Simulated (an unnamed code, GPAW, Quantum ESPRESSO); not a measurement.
**Bands by layer and vacuum level of the (001) face of ZrGeTe (12-atom slab)**

Aim: the bands that angle-resolved photoemission would see on the (001) face of ZrGeTe (12-atom slab), and the vacuum level.

From the literature, measured:
- Band energy, surface-state Dirac point at X-bar, binding energy below the Fermi level, approximate: 400 meV (ARPES; single crystal cleaved in situ, measured at 15-20 K; surface-state feature, needs a slab calculation; position relative to the Fermi level depends on sample doping). “Observation of Gapless Dirac Surface States in ZrGeTe”, 2017, arxiv:1711.08011.
- Spin–orbit splitting, Rashba momentum splitting of the floating surface state at X-bar along M-X-M: 0.015 A-1 (ARPES, second derivative of intensity; (001) surface of a vapor-transport-grown single crystal; 80 K; only a trace of splitting, seen in second-derivative ARPES intensity; compared in the paper with a calculated momentum offset of 0.0146 A-1). “Dirac Nodal Line and Rashba Splitting Surface States in Nonsymmorphic ZrGeTe”, 2019, arxiv:1912.07002.

Main program and level: unnamed code, Quantum ESPRESSO 7.5 and GPAW 26.7.0; DFT, LDA, plane-wave PAW, default files, scalar-relativistic, in the first sound run; inputs show where later runs differ.

**1. Starting point**

The structure is tetragonal, space group P4/nmm (No. 129). Conventional cell: a = 3.866 Å, b = 3.866 Å, c = 8.599 Å, α = 90.00°, β = 90.00°, γ = 90.00°. Te has 5 Zr at 2.93 to 3.26 Å nearest. Nearest to Zr lie 4 Ge at 2.88 Å and 5 Te at 2.93 to 3.26 Å. Nearest to Ge lie 4 Ge at 2.73 Å and 4 Zr at 2.88 Å. Farther neighbours and most contacts between anions are not listed.

**2. The crystal that the slab is cut from**

The crystal itself, as given and without relaxation, is the reference for what the surface changes.

Contents of input.yaml:

```yaml
crystal:
  lattice:
    - [3.866, 0.0, 0.0]
    - [0.0, 3.866, 0.0]
    - [0.0, 0.0, 8.599]
  atoms:
    - { symbol: Te, position: [0.5, 0.0, 0.372] }
    - { symbol: Te, position: [0.0, 0.5, 0.628] }
    - { symbol: Zr, position: [0.5, 0.0, 0.751] }
    - { symbol: Zr, position: [0.0, 0.5, 0.249] }
    - { symbol: Ge, position: [0.5, 0.5, 0.0] }
    - { symbol: Ge, position: [0.0, 0.0, 0.0] }
kpoints:
  mp_grid: { grid: [8, 8, 4] }
scf:
  occupations: { method: fermi_dirac, width: 0.02 }
  n_extra_bands: 12
hamiltonian:
  xc: lda
  pseudopotentials: { kind: paw }
output:
  forces: true
  stress: true
  dos:
    projected: true
    de: 0.05
    e_range: [-30, 12]
    nscf_kmesh: { grid: [10, 10, 6] }
```

Run with:

```
$ dft run input.yaml --threads 4 --pin off --max-ram 14336MiB --backend cpu --events-out ev --progress --plain --runs-dir out
```

Numbers of over 12 decimals in the logs are rounded to 6 here.

The log of the run:

```text
scf.n_extra_bands = 12 over 42 filled bands (N_el = 84.0): the run solves 54 bands
Engine: dft, aarch64-unknown-linux-gnu
Pseudopotentials: kind: paw
Pseudopotential: Te, paw, valence charge 16, recommended cutoff 420 eV (normal), Te.paw
Pseudopotential: Zr, paw, valence charge 12, recommended cutoff 420 eV (normal), Zr.paw
Pseudopotential: Ge, paw, valence charge 14, recommended cutoff 420 eV (normal), Ge.paw
Functional definition: SPW92
  exchange = slater_x
  correlation = pw_c
Crystal: 6 atoms, lattice volume = 128.520 Å³
Basis set: ecut = 420 eV, 2517 PW (Γ)
Bands: 54, of which v1, the nominal top of the filled ones, is band 42 counted from 1 (41 counted from 0)
Symmetry: 16 space group operations
Space group: P4/nmm (ITA 129), of the structure as read, at distance tolerance 5.0e-5 Å
k-points: 45 of 256
Non-local potential: Te, projectors of the file, l = 0: 2, l = 1: 2, l = 2: 2, l = 3: 2
Non-local potential: Zr, projectors of the file, l = 0: 3, l = 1: 2, l = 2: 2, l = 3: 2
Non-local potential: Ge, projectors of the file, l = 0: 2, l = 1: 2, l = 2: 3, l = 3: 1
PAW form: soft (Blöchl's): semilocal exchange-correlation on the pseudo side does not see the compensation charge
PAW frozen core: Te, regenerated for the run's functional, and the local potential with it (the file was generated under x = pbe(κ = 0.804, μ = 0.219515), c = pbe(β = 0.066725))
PAW frozen core: Zr, regenerated for the run's functional, and the local potential with it (the file was generated under x = pbe(κ = 0.804, μ = 0.219515), c = pbe(β = 0.066725))
PAW frozen core: Ge, regenerated for the run's functional, and the local potential with it (the file was generated under x = pbe(κ = 0.804, μ = 0.219515), c = pbe(β = 0.066725))
PAW one-centre angular grid: Te, 590 points (default); XC on 64 Gauss nodes
PAW one-centre angular grid: Zr, 590 points (default); XC on 64 Gauss nodes
PAW one-centre angular grid: Ge, 590 points (default); XC on 64 Gauss nodes
Initial density: superposition of atomic densities (neutral atoms: chi_scale 0, normalization atom), corrected by the library's trained network
Initial wavefunctions: pseudopotential atomic-orbital guess
Functional: x = slater, c = lda
SCF iter   1: F=—  HF=-30246.041424 eV  |F-HF|=—  |Δ(HF+E_count)|=         —  Δρ=6.15e-3  dr2=4.74e-2  ethr=1.77e-3  ⟨swp⟩=6.1  Hψ=9975  notcnv=0  defer=1
preconditioner: auto → Resta (q_TF=auto, 2.542 Å⁻¹)  ε∞=5.8  [insulator: Δε(μ)=0.061 eV  Ē_g=7.942 eV  σ=0.020 eV  W_gap=0.56  n_scr=38 (ndim 8)  ℏωp=17.3 eV  f_vac=0.000  D(μ)=1.24/eV (n_scr^D=2)  ε∞_Penn≈5.8]
SCF iter   2: F=—  HF=-30246.033229 eV  |F-HF|=—  |Δ(HF+E_count)|=   8.20e-3  Δρ=3.31e-3  dr2=1.16e-2  ethr=5.64e-5  ⟨swp⟩=2.0  Hψ=3163  notcnv=0  defer=201
SCF iter   3: F=—  HF=-30246.031644 eV  |F-HF|=—  |Δ(HF+E_count)|=   1.58e-3  Δρ=6.40e-4  dr2=3.94e-4  ethr=1.38e-5  ⟨swp⟩=2.6  Hψ=3828  notcnv=0  defer=202
SCF iter   4: F=—  HF=-30246.031454 eV  |F-HF|=—  |Δ(HF+E_count)|=   1.90e-4  Δρ=2.04e-4  dr2=5.27e-5  ethr=4.68e-7  ⟨swp⟩=2.0  Hψ=3299  notcnv=0  defer=202
SCF iter   5: F=—  HF=-30246.031441 eV  |F-HF|=—  |Δ(HF+E_count)|=   1.25e-5  Δρ=4.09e-5  dr2=3.01e-6  ethr=6.27e-8  ⟨swp⟩=2.0  Hψ=4030  notcnv=0  defer=202
SCF iter   6: F=—  HF=-30246.031440 eV  |F-HF|=—  |Δ(HF+E_count)|=   9.64e-7  Δρ=1.65e-5  dr2=3.99e-7  ethr=3.58e-9  ⟨swp⟩=2.0  Hψ=4020  notcnv=0  defer=202
SCF iter   7: F=-30246.031440 eV  HF=-30246.031440 eV  |F-HF|=4.06e-9  |Δ(HF+E_count)|=   9.10e-8  Δρ=3.10e-6  dr2=1.41e-8  ethr=1.19e-10  ⟨swp⟩=9.2  Hψ=10229  notcnv=0
SCF 1 converged in 7 iterations: F = -30246.031440 eV  dr2 = 1.41e-8
  greatest PAW one-centre occupation: 0.999 electrons in one spin orbital (limit 2), on the Te atom at site 1 (counted from 0), in its partial waves of l = 2
NSCF: frozen V_eff on 84 k-points
SCF converged after 7 iterations
Free energy (F): -30246.031440 eV
Harris-Foulkes:  -30246.031440 eV  (|F-HF|=4.06e-9)
Internal energy: -30246.029961 eV  (E = F + TS)
E sigma→0 (E₀):  -30246.030700 eV
Entropy (-TS):   -0.001479 eV (-0.247 meV/atom)
Fermi energy:    13.574385 eV
--- Per-component energies (eV) ---
  E_band       = -761.563351
  E_kinetic    = 1260.088835
  E_local      = -7594.888873  (includes V_loc(G=0)·N_el)
  E_nonlocal   = 401.182816
  E_hartree    = 3733.196088
  E_xc         = -724.186309
  E_vxc        = -727.988844  (∫ρ·V_xc dr)
  E_paw        = -18601.326369  (= ΣΔE_a)
  E_vpaw       = -1566.347021  (= ΣTr[D̂ρ^β])
  E_aug_tail   = 0.000217  (compensation charges beyond the density's cutoff)
  E_ewald      = -8726.011143
  E_core_change = 5.914777  (= ΣΔE_core)
  E_smearing   = -0.001479  (= −TS)
  E_closure    = -0.000000  (closes the sum)
  Σ components = -30246.031440   (vs F -30246.031440, Δ=0.00e0)
--- Forces (eV/Å), atoms counted from 1 ---
  atom   1  Te     0.00000000     0.00000000     0.33664928
  atom   2  Te     0.00000000     0.00000000    -0.33664928
  atom   3  Zr     0.00000000     0.00000000     0.35141286
  atom   4  Zr     0.00000000     0.00000000    -0.35141286
  atom   5  Ge     0.00000000     0.00000000     0.00000000
  atom   6  Ge     0.00000000     0.00000000    -0.00000000
  max |Σ_I F_I| component: 0.00e0 eV/Å
--- Stress (GPa, compression-positive) ---
       -3.757150       0.000000       0.000000
        0.000000      -3.757150       0.000000
        0.000000       0.000000      -2.751021
  P = ⅓ Tr σ = -3.4218 GPa (-34.218 kbar)
--- Band table (eV; the first three rows and the last of 45) ---
  k-point 0: bands = [... 38 lower, 11.4178, 12.3902, 12.3902, 13.2108, 13.4319, 13.7566, 14.5016, 14.5906, ... 8 higher]
  k-point 1: bands = [... 38 lower, 11.3472, 12.4608, 12.4608, 12.8783, 13.3687, 13.7961, 14.5143, 14.5772, ... 8 higher]
  k-point 2: bands = [... 38 lower, 11.4206, 11.6731, 12.5253, 12.5253, 13.5312, 14.0171, 14.5446, 14.5462, ... 8 higher]
  k-point 44: bands = [... 38 lower, 10.7672, 10.7672, 11.5367, 11.5367, 14.9605, 14.9605, 15.8660, 15.8660, ... 8 higher]
```

It took 15 s on 4 threads of Arm Neoverse V1, shared host; peak memory 0.62 GiB; 56 s of CPU time.

Reading the cycles: dr2 is the Hartree energy of the density residual (eV), the measure of convergence; HF is the Harris–Foulkes estimate of the energy, which meets the free energy F at convergence.

Numbers from this step:

- free energy: -30246.0314 eV
- energy at zero smearing: -30246.0307 eV
- smearing term TS: 0.001479 eV
- Fermi energy: 13.57 eV
- symmetry operations: 16
- pressure: -3.422 GPa
- zero of energy: Fermi level
- share of occupied states in no projected shell: 0.0039 of the occupied states in the window
- DOS at the Fermi level: 0.6334 states/eV/cell

The spectra weight each projected shell by its atomic cross section (Dirac–Hartree–Slater) and angular factor, for unpolarised light with the analyser at 90° from the beam. Broadening, on top of any smearing of the DOS itself: a Gaussian of 0.2 eV and a Lorentzian of 0.2 eV plus 0.08 times the binding energy (full widths), Fermi edge at 77 K. Curves are cut 10 eV under the photon energy, above any shell that the free atom's threshold puts out of reach, or at the lower edge of the window: 11.2 eV at 21.2 eV, 29.1 eV at 60 eV, 29.1 eV at 1486.7 eV, 29.1 eV at 8047.8 eV and 29.1 eV at 9251.7 eV. Dipole terms alone, which is rough above 3 keV; no background, satellites or final-state effects.

Share of each shell in the spectrum's area (%), by photon energy:

```csv
shell,21.2 eV,60 eV,1486.7 eV,8047.8 eV,9251.7 eV
Te 5s,0.0,2.3,4.2,17.2,19.0
Te 5p,27.4,3.5,7.4,16.5,16.7
Zr 4p,0.0,21.1,32.9,45.7,44.5
Zr 4d,63.1,6.0,4.6,1.1,1.0
Ge 4s,0.0,2.4,3.1,9.4,10.0
Ge 4p,9.2,0.9,2.7,2.4,2.3
Ge 3d,0.0,63.2,44.6,6.4,5.2
```

Cross sections used, in Mb an electron:

```csv
shell,21.2 eV,60 eV,1486.7 eV,8047.8 eV,9251.7 eV
Te 5s,0.034,0.061,8.4e-4,3.3e-5,2.5e-5
Te 5p,1.4,0.050,6.2e-4,1.4e-5,9.8e-6
Zr 4p,-,0.21,0.0024,3.5e-5,2.3e-5
Zr 4d,5.5,0.081,5.6e-4,1.5e-6,8.7e-7
Ge 4s,0.0022,0.075,7.4e-4,2.2e-5,1.6e-5
Ge 4p,0.73,0.023,3.6e-4,3.5e-6,2.3e-6
Ge 3d,-,0.46,0.0019,3.0e-6,1.7e-6
```

At this lattice the functional leaves a pressure of -3.4 GPa, which narrows the bands against the functional's own equilibrium. At the Fermi level the DOS is 0.63 states/eV a cell, and on the broadened curves Zr 4d holds 65 % of the total there.

**3. Relaxing the atoms**

System of this step: ZrGeTe. The cell holds 12 atoms: 4 Te, 4 Zr and 4 Ge. Its edges and angles: a = 3.866 Å, b = 3.866 Å, c = 30.997 Å, α = 90.0°, β = 90.0°, γ = 90.0°. It derives from ZrGeTe. How the cell was made: stoichiometric; both faces alike. Regions: L1, 1 atom (1 Te); L2, 1 atom (1 Zr); L3, 2 atoms (2 Ge); mid, 2 atoms (2 Te); rest, 6 atoms (3 Zr, 2 Ge and 1 Te). Vacuum lies along c.

The cut or typed positions aren't at rest, and spectra shift with geometry, so the relaxation comes first. 4 atoms are held to stand for the bulk.

Contents of input.yaml:

```yaml
crystal:
  lattice:
    - [3.866, 0.0, 0.0]
    - [0.0, 3.866, 0.0]
    - [0.0, 0.0, 30.996656]
  atoms:
    - { symbol: Te, position: [0.5, 1.0, 0.741907643] }
    - { symbol: Zr, position: [1.0, 0.5, 0.707785349] }
    - { symbol: Ge, position: [0.5, 0.5, 0.638708511] }
    - { symbol: Ge, position: [1.0, 1.0, 0.638708511] }
    - { symbol: Zr, position: [0.5, 1.0, 0.569631673] }
    - { symbol: Te, position: [1.0, 0.5, 0.535509379] }
    - { symbol: Te, position: [0.5, 1.0, 0.464490621] }
    - { symbol: Zr, position: [1.0, 0.5, 0.430368327] }
    - { symbol: Ge, position: [0.5, 0.5, 0.361291489] }
    - { symbol: Ge, position: [1.0, 1.0, 0.361291489] }
    - { symbol: Zr, position: [0.5, 1.0, 0.292214651] }
    - { symbol: Te, position: [1.0, 0.5, 0.258092357] }
kpoints:
  mp_grid: { grid: [6, 6, 1] }
scf:
  occupations: { method: fermi_dirac, width: 0.02 }
  n_extra_bands: 11
hamiltonian:
  xc: lda
  pseudopotentials: { kind: paw }
output:
  forces: true
  write_potential: true
  volumetric_format: []
relax:
  f_tol: 0.03
  max_steps: 45
  constraints: [{ sites: [4, 5, 6, 7] }]
```

The log of the run:

```text
[...]
Crystal: 12 atoms, lattice volume = 463.275 Å³
Basis set: ecut = 420 eV, 9119 PW (Γ)
Bands: 95, of which v1, the nominal top of the filled ones, is band 84 counted from 1 (83 counted from 0)
Symmetry: 16 space group operations
[...]
k-points: 10 of 36
[...]
SCF iter   1: F=—  HF=-60491.287716 eV  |F-HF|=—  |Δ(HF+E_count)|=         —  Δρ=5.01e-3  dr2=1.18e-1  ethr=1.77e-3  ⟨swp⟩=7.7  Hψ=4112  notcnv=0
[...]
SCF iter   6: F=-60491.267403 eV  HF=-60491.267403 eV  |F-HF|=3.58e-7  |Δ(HF+E_count)|=   2.06e-6  Δρ=1.18e-5  dr2=1.14e-6  ethr=9.24e-9  ⟨swp⟩=9.9  Hψ=8247  notcnv=0
SCF 1 converged in 6 iterations: F = -60491.267403 eV  dr2 = 1.14e-6
[...]
relax step   1: F+E_penalty+E_count = -60491.26740292 eV  Δ(F+E_penalty+E_count) = +0.000e0 eV  max|allowed force component| = 9.991e-1 eV/Å  Δτ_max = 0.0000 Å  (6 SCF iters, dr2 threshold 2.25e-5 eV, accepted)
[...]
iter 1 solved again at ethr=1.18e-4 eV; its pass at ethr=3.10e-3 eV (dr2=1.99e-1 eV) is discarded
[...]
SCF iter   6: F=-60491.222665 eV  HF=-60491.222665 eV  |F-HF|=1.37e-7  |Δ(HF+E_count)|=   9.03e-6  Δρ=2.03e-5  dr2=1.96e-6  ethr=3.71e-8  ⟨swp⟩=12.6  Hψ=9584  notcnv=0
SCF 2 converged in 6 iterations: F = -60491.222665 eV  dr2 = 1.96e-6
relax step   2: F+E_penalty+E_count = -60491.22266492 eV  Δ(F+E_penalty+E_count) = +4.474e-2 eV  max|allowed force component| = 1.430e0 eV/Å  Δτ_max = 0.1947 Å  (6 SCF iters, dr2 threshold 6.24e-5 eV, rejected (line search))
SCF iter   1: F=—  HF=-60491.405241 eV  |F-HF|=—  |Δ(HF+E_count)|=         —  Δρ=3.05e-3  dr2=4.73e-2  ethr=2.91e-4  ⟨swp⟩=5.1  Hψ=2272  notcnv=0  defer=37
[...]
SCF iter   9: F=-60491.393099 eV  HF=-60491.393099 eV  |F-HF|=2.06e-8  |Δ(HF+E_count)|=   4.45e-8  Δρ=1.67e-6  dr2=7.40e-8  ethr=5.95e-11  ⟨swp⟩=10.2  Hψ=6885  notcnv=0
SCF 3 converged in 9 iterations: F = -60491.393099 eV  dr2 = 7.40e-8
relax step   3: F+E_penalty+E_count = -60491.39309876 eV  Δ(F+E_penalty+E_count) = -1.257e-1 eV  max|allowed force component| = 4.990e-2 eV/Å  Δτ_max = 0.0909 Å  (9 SCF iters, accepted)
SCF iter   1: F=—  HF=-60491.393978 eV  |F-HF|=—  |Δ(HF+E_count)|=         —  Δρ=1.82e-4  dr2=4.96e-4  ethr=3.20e-6  ⟨swp⟩=2.9  Hψ=1549  notcnv=0  defer=45
[...]
SCF iter   6: F=-60491.393656 eV  HF=-60491.393655 eV  |F-HF|=3.66e-8  |Δ(HF+E_count)|=   2.34e-8  Δρ=1.75e-6  dr2=4.53e-8  ethr=5.95e-11  ⟨swp⟩=8.4  Hψ=7342  notcnv=0
SCF 4 converged in 6 iterations: F = -60491.393656 eV  dr2 = 4.53e-8
relax step   4: F+E_penalty+E_count = -60491.39365553 eV  Δ(F+E_penalty+E_count) = -5.568e-4 eV  max|allowed force component| = 1.748e-3 eV/Å  Δτ_max = 0.0119 Å  (6 SCF iters, accepted)
NSCF: frozen V_eff on 10 k-points
the search or the solves at the SCF's close seem to have found levels that the self-consistency loop had missed (the run counts 1). By its estimate they hold under 1e-12 electrons; where the run keeps them, the occupations were computed again with them
WARN: The output density's exchange-correlation potential varies sharply where the density is thin. Do not read a vacuum level from v_tot or v_xc, or from such a field of the output density. On a cell that repeats whose density bears no net charge and no dipole along the vacuum's axis use v_es (v_loc + v_h of the components); under efield.dipole_correction with no amplitude use v_es + v_field, which holds any externa [...]
SCF converged after 6 iterations
Free energy (F): -60491.393656 eV
[...]
Internal energy: -60491.393398 eV  (E = F + TS)
E sigma→0 (E₀):  -60491.393527 eV
Entropy (-TS):   -0.000258 eV (-0.021 meV/atom)
Fermi energy:    5.187298 eV
[...]
--- Forces (eV/Å), atoms counted from 1 ---
  atom   1  Te     0.00000000     0.00000000     0.00038178
  atom   2  Zr     0.00000000     0.00000000     0.00174755
  atom   3  Ge     0.00000000     0.00000000    -0.00048789
  atom   4  Ge     0.00000000     0.00000000    -0.00048789
  atom   5  Zr     0.00000000     0.00000000    -0.02212274
  atom   6  Te    -0.00000000     0.00000000    -0.55371168
  atom   7  Te    -0.00000000     0.00000000     0.55371168
  atom   8  Zr     0.00000000     0.00000000     0.02212274
  atom   9  Ge     0.00000000     0.00000000     0.00048789
  atom  10  Ge     0.00000000     0.00000000     0.00048789
  atom  11  Zr     0.00000000     0.00000000    -0.00174755
  atom  12  Te     0.00000000     0.00000000    -0.00038178
  max |Σ_I F_I| component: 7.25e-17 eV/Å
--- Band table (eV; the first three rows and the last of 10) ---
  k-point 0: bands = [... 80 lower, 3.9352, 4.2518, 4.2518, 4.8518, 5.3510, 5.5178, 5.5668, 6.3031, ... 7 higher]
  k-point 1: bands = [... 80 lower, 3.7344, 3.9959, 4.4996, 5.0516, 5.6674, 6.0147, 6.0507, 6.2212, ... 7 higher]
  k-point 2: bands = [... 80 lower, 4.0950, 4.3147, 4.9037, 5.0033, 5.6530, 5.7181, 5.7568, 5.9562, ... 7 higher]
  k-point 9: bands = [... 80 lower, 3.4017, 3.4017, 3.4098, 3.4098, 6.6701, 6.6701, 7.4948, 7.4948, ... 7 higher]
--- Relaxed structure (4 steps of the walk, 3 accepted, 0 SCFs on fresh bases) ---
  F+E_penalty+E_count = -60491.39365553 eV   max|allowed force component| = 1.748e-3 eV/Å
  atoms:
    - { symbol: Te, position: [0.5, 1.0, 0.743468] }
    - { symbol: Zr, position: [1.0, 0.5, 0.704812] }
    - { symbol: Ge, position: [0.5, 0.5, 0.637543] }
    - { symbol: Ge, position: [1.0, 1.0, 0.637543] }
    - { symbol: Zr, position: [0.5, 1.0, 0.569631673] }
    - { symbol: Te, position: [1.0, 0.5, 0.535509] }
    - { symbol: Te, position: [0.5, 1.0, 0.464491] }
    - { symbol: Zr, position: [1.0, 0.5, 0.430368327] }
    - { symbol: Ge, position: [0.5, 0.5, 0.362457] }
    - { symbol: Ge, position: [1.0, 1.0, 0.362457] }
    - { symbol: Zr, position: [0.5, 1.0, 0.295188] }
    - { symbol: Te, position: [1.0, 0.5, 0.256532] }
```

Wall time 35 s (4 threads); peak memory 1.4 GiB; 2.2 min of CPU time.

Relaxation path:

```csv
step,energy less that of the first step (eV),largest force component (eV/Å)
1,0.0000,0.9991
2,0.0447,1.4296
3,-0.1257,0.0499
4,-0.1263,0.0017
```

Relaxation step 2 was tried and not accepted.

Forces are held to the 16 operations that the run works with; a distortion that breaks them can't arise in this run.

The atoms that moved most (Å):

```csv
atom,dx,dy,dz,length
Zr2,0.000,0.000,-0.092,0.092
Zr11,0.000,0.000,0.092,0.092
Te12,0.000,0.000,-0.048,0.048
Te1,0.000,0.000,0.048,0.048
Ge9,0.000,0.000,0.036,0.036
Ge10,0.000,0.000,0.036,0.036
Ge3,0.000,0.000,-0.036,0.036
Ge4,0.000,0.000,-0.036,0.036
```

This step gave:

```
free energy               : -60491.3937 eV
energy at zero smearing   : -60491.3935 eV
Fermi energy              : 5.187 eV
work function, upper face : 4.963 eV
work function, lower face : 4.963 eV
```

The relaxation ends 11 meV an atom lower, with a largest force component of 0.0017 eV/Å on the free atoms.

(Continued in part 2 of 10.)

[Logs are printed without paths, hosts, clocks, repeated set-up lines and the standing remarks that a program may print on its own settings, such as how far it seeks lower states.]

[Hosts, paths, dates, database ids (printed as entryN), source tags and the programs' standing remarks are cut or masked in the printed files.]

[Maps of the electrostatic potential energy from the unnamed code leave out the sawtooth potential of an applied field or a dipole correction, so their vacuum need not be flat; work functions include it.]
